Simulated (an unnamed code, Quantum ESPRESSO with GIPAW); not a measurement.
# Solid-state NMR of CaClF (Rorisite) by GIPAW, part 2 of 2

Aim: the magnetic shielding tensor of every site in CaClF (Rorisite) and the field gradients at its nuclei.

Quantum ESPRESSO with GIPAW; PBE.

So far. Step 3 (Shieldings): An axis of order three or more runs through Ca, Cl and F, so two principal values coincide and the skew is ±1. In this run the largest span is that of F (site symmetry -4m2), with principal values 168.4, 168.4 and 209.0 ppm.

## Step 4: Quadrupolar couplings (continued)

Level of this step: DFT, PBE, plane-wave PAW, default files, scalar-relativistic, field gradients (unnamed code).

The same from gipaw.x, job efg, which warns that it leaves out the neighbours' augmentation charge. V_zz in 10²¹ V/m²:

```tsv
site	unnamed code	gipaw.x	η_Q, first	η_Q, second
Ca	0.509	0.442	0.00	0.00
Cl	-1.967	-1.694	0.00	0.00
F	0.676	0.211	0.00	0.00
```

Among gradients over 0.05 the ratio is farthest from one on F, by 69 %; the first column is used below.

Among nuclei of half-integer spin the second-order effect is largest for 35Cl on Cl (spin 3/2, C_Q 3.86 MHz): at 9.4 T it moves the centre of gravity of the MAS line by -241 ppm from δ_iso, and by a quarter of that at twice the field, by δ_Q = −(3/40)(C_Q/ν0)²(1 + η²/3)[I(I+1) − 3/4]/[I²(2I−1)²] × 10⁶ ppm with ν0 = 39.3 MHz.

## Step 5: Sites, surroundings and shifts

Covalently bonded atoms count as neighbours within 1.18 times the sum of their radii. Otherwise a cation's neighbours lie within 1.2 times its shortest bond (1.3 for large cations, each anion's radius taken off where they differ), and an anion's are the cations that count it.

```tsv
site	atom no.	atoms in cell	surroundings	bonds (Å)	σ_iso (ppm)	C_Q (MHz)	η_Q
Ca	1	2	CaF4Cl5	2.36 to 3.05	1130	-0.50	0.00
Cl	3	2	bound to Ca5	2.96 to 3.05	764.5	3.86	0.00
F	5	2	bound to Ca4	2.362	181.9	-	-
```

Simulated spectrum: 19F MAS at 30 kHz, 18.8 T (753.5 MHz), lines broadened by 2 ppm; the axis counts ppm from the isotropic position of F, as −Δσ; rigid lattice, with dipolar and J couplings left out. Lines over 1.5 % of the strongest (ppm: area): 39.8: 0.03, 0.0: 1.00, -39.8: 0.03. Spinning sidebands lie 39.8 ppm apart.

## Step 6: Other settings and structures

Each row names what was changed: another q tests the long-wave limit; another mesh tests the sampling of the zone.

Changes of σ_iso (ppm) against the run above (PBE, cutoffs 55 and 330 Ry, mesh 4×4×3). A run is marked as doubtful where the f-sum miss passes 0.015 electrons, or that much for each three atoms in larger cells (with Tl, Pb, Hg, Bi or Sn a third of that, or a mesh spacing over 0.26 Å⁻¹), or where the susceptibility is unphysically large.

```tsv
run	f-sum miss	Ca	Cl	F
q_gipaw 0.05	0.021	+0.6	+0.6	+0.6
mesh 3×3×2 (marked)	0.11	-9.2	-11.1	-6.2
```

The largest move is -11.1 ppm, on Cl, from mesh 3×3×2.

## Step 7: A bad input

For contrast, the same job on a spoilt input.

scf.in reads:

```
&control
  calculation = 'scf'
  prefix = 'x'
  outdir = './tmp/'
  pseudo_dir = './'
/
&system
  ibrav = 0
  nat = 6
  ntyp = 3
  ecutwfc = 55
  ecutrho = 330
  nbnd = 24
/
&electrons
  conv_thr = 1.0d-10
  mixing_beta = 0.7
  electron_maxstep = 100
/
ATOMIC_SPECIES
  Ca 40.078 Ca.pbe-spn-kjpaw_psl.1.0.0-gipaw.UPF
  Cl 35.450 Cl.pbe-n-kjpaw_psl.1.0.0-gipaw.UPF
  F 18.998 F.pbe-n-kjpaw_psl.1.0.0-gipaw.UPF
CELL_PARAMETERS angstrom
  3.89400000 0.00000000 0.00000000
  0.00000000 3.89400000 0.00000000
  0.00000000 0.00000000 6.81800000
ATOMIC_POSITIONS crystal
  Ca 0.00000000 0.50000000 0.80380000
  Ca 0.50000000 0.00000000 0.19620000
  Cl 0.00000000 0.50000000 0.35680000
  Cl 0.50000000 0.00000000 0.64320000
  F 0.50000000 0.50000000 0.00000000
  F 0.00000000 0.00000000 0.00000000
K_POINTS automatic
  1 1 1 0 0 0
```

On the command line:

```console
> mpirun -np 2 pw.x -in scf.in > scf.out
```

This SCF reached its threshold; then the response:

nmr.in reads:

```
&inputgipaw
  job = 'nmr'
  prefix = 'x'
  tmp_dir = './tmp/'
  restart_mode = 'from_scratch'
  verbosity = 'low'
  q_gipaw = 0.01
  spline_ps = .true.
  conv_threshold = 1.0d-14
  use_nmr_macroscopic_shape = .true.
  pawproj(1) = .true.
  pawproj(2) = .true.
  pawproj(3) = .true.
/
```

On the command line:

```console
> mpirun -np 2 gipaw.x -in nmr.in > nmr.out
```

What it wrote:

```text
[banner, memory and clock lines left out]
[a note of our patched build left out]

     Parallelizing q-star over 1 images

     IMPORTANT: XC functional enforced from input :
     Exchange-correlation= PBE
                           (   1   4   3   4   0   0   0)
     Any further DFT definition will be discarded
     Please, verify this is what you really want

     Check: negative core charge=   -0.000002
[...]
projs nearly linearly dependent: l=0  n1,n2= 1, 2  s=  0.99170024
[...]
alpha_pv=     77.3950 eV

     spline_ps is .false., expect some extrapolation errors

     q-space interpolation up to    66.00 Rydberg

     GIPAW job: nmr
     NMR macroscopic correction: yes
             0.6667          0.0000          0.0000
             0.0000          0.6667          0.0000
             0.0000          0.0000          0.6667
[...]
Computing the magnetic susceptibility     isolve=0    ethr=  0.1000E-13
     Starting from scratch
     k-point #    1 of     1      pool #  1

[...]
Atom  5  F   pos: (  0.500000  0.500000  0.000000)  para_lq sigma:        -311.61
[...]
Atom  6  F   pos: (  0.000000  0.000000  0.000000)  para_lq sigma:        -311.61
[...]
Total NMR chemical shifts in ppm: ---------------------------------------
     (adopting the Simpson convention for anisotropy and asymmetry)-----------

     Atom  1  Ca  pos: (  0.000000  0.500000  1.407372)  Total sigma:         693.32
[...]
Ca      1    anisotropy:    550.88    eta:    0.0000
[...]
Atom  2  Ca  pos: (  0.500000  0.000000  0.343526)  Total sigma:         693.32
[...]
Atom  3  Cl  pos: (  0.000000  0.500000  0.624721)  Total sigma:        -298.73
[...]
Cl      3    anisotropy:   1901.81    eta:    0.0000
[...]
Atom  4  Cl  pos: (  0.500000  0.000000  1.126178)  Total sigma:        -298.73
[...]
Atom  5  F   pos: (  0.500000  0.500000  0.000000)  Total sigma:        -274.93
[...]
F       5    anisotropy:    518.58    eta:    0.0000
[...]
Atom  6  F   pos: (  0.000000  0.000000  0.000000)  Total sigma:        -274.93
[...]
```

The run ends without an error, but the fault (Gamma alone for a small cell) moves σ_iso of Cl by -1098.0 ppm (both without the shape term); the f-sum rule is missed by 6.0 electrons. Its numbers are not to be used. The induced current is an integral over the zone, which one k-point of a small cell samples far too coarsely.

## Step 8: Summary of results

* 19F shielding without shape term: 181.9 ppm
* 43Ca shielding without shape term: 1130 ppm
* 43Ca size of C_Q: 0.50 MHz
* 35Cl shielding without shape term: 764.5 ppm
* 35Cl size of C_Q: 3.86 MHz

19F has one site (bound to Ca4), with isotropic shielding 181.9 ppm (shape term left out). A shift needs a reference, δ = σ_ref − σ, fixed on measured compounds; for 19F of this kind at this level too few were at hand, or they scattered too widely about a line, so none is given. A finer mesh and a higher cutoff were not carried through on these files. Semilocal functionals place the empty 3d states of Ca too low, which is known to deshield neighbouring F too much. This build of gipaw.x prints that it is not audited and that its numbers are no references by themselves. It also reports spline_ps as false although the input sets it; why was not traced. 1 further run of this session failed or came with warnings and is not shown (1 stopped by an error).

[Banner, clock, file and message-heading lines were taken out of the pw.x and gipaw.x logs.]

[Logs are printed without paths, hosts, clocks, repeated set-up lines and the standing remarks that a program may print on its own settings, such as how far it seeks lower states.]

[Hosts, paths, dates, database ids (printed as entryN), source tags and the programs' standing remarks are cut or masked in the printed files.]

[Where no reference line passes its bar on scatter, no shift is given, so a measured shift of this compound may stand uncompared.]

[This study's Quantum ESPRESSO runs used a patched development version (8.0dev).]
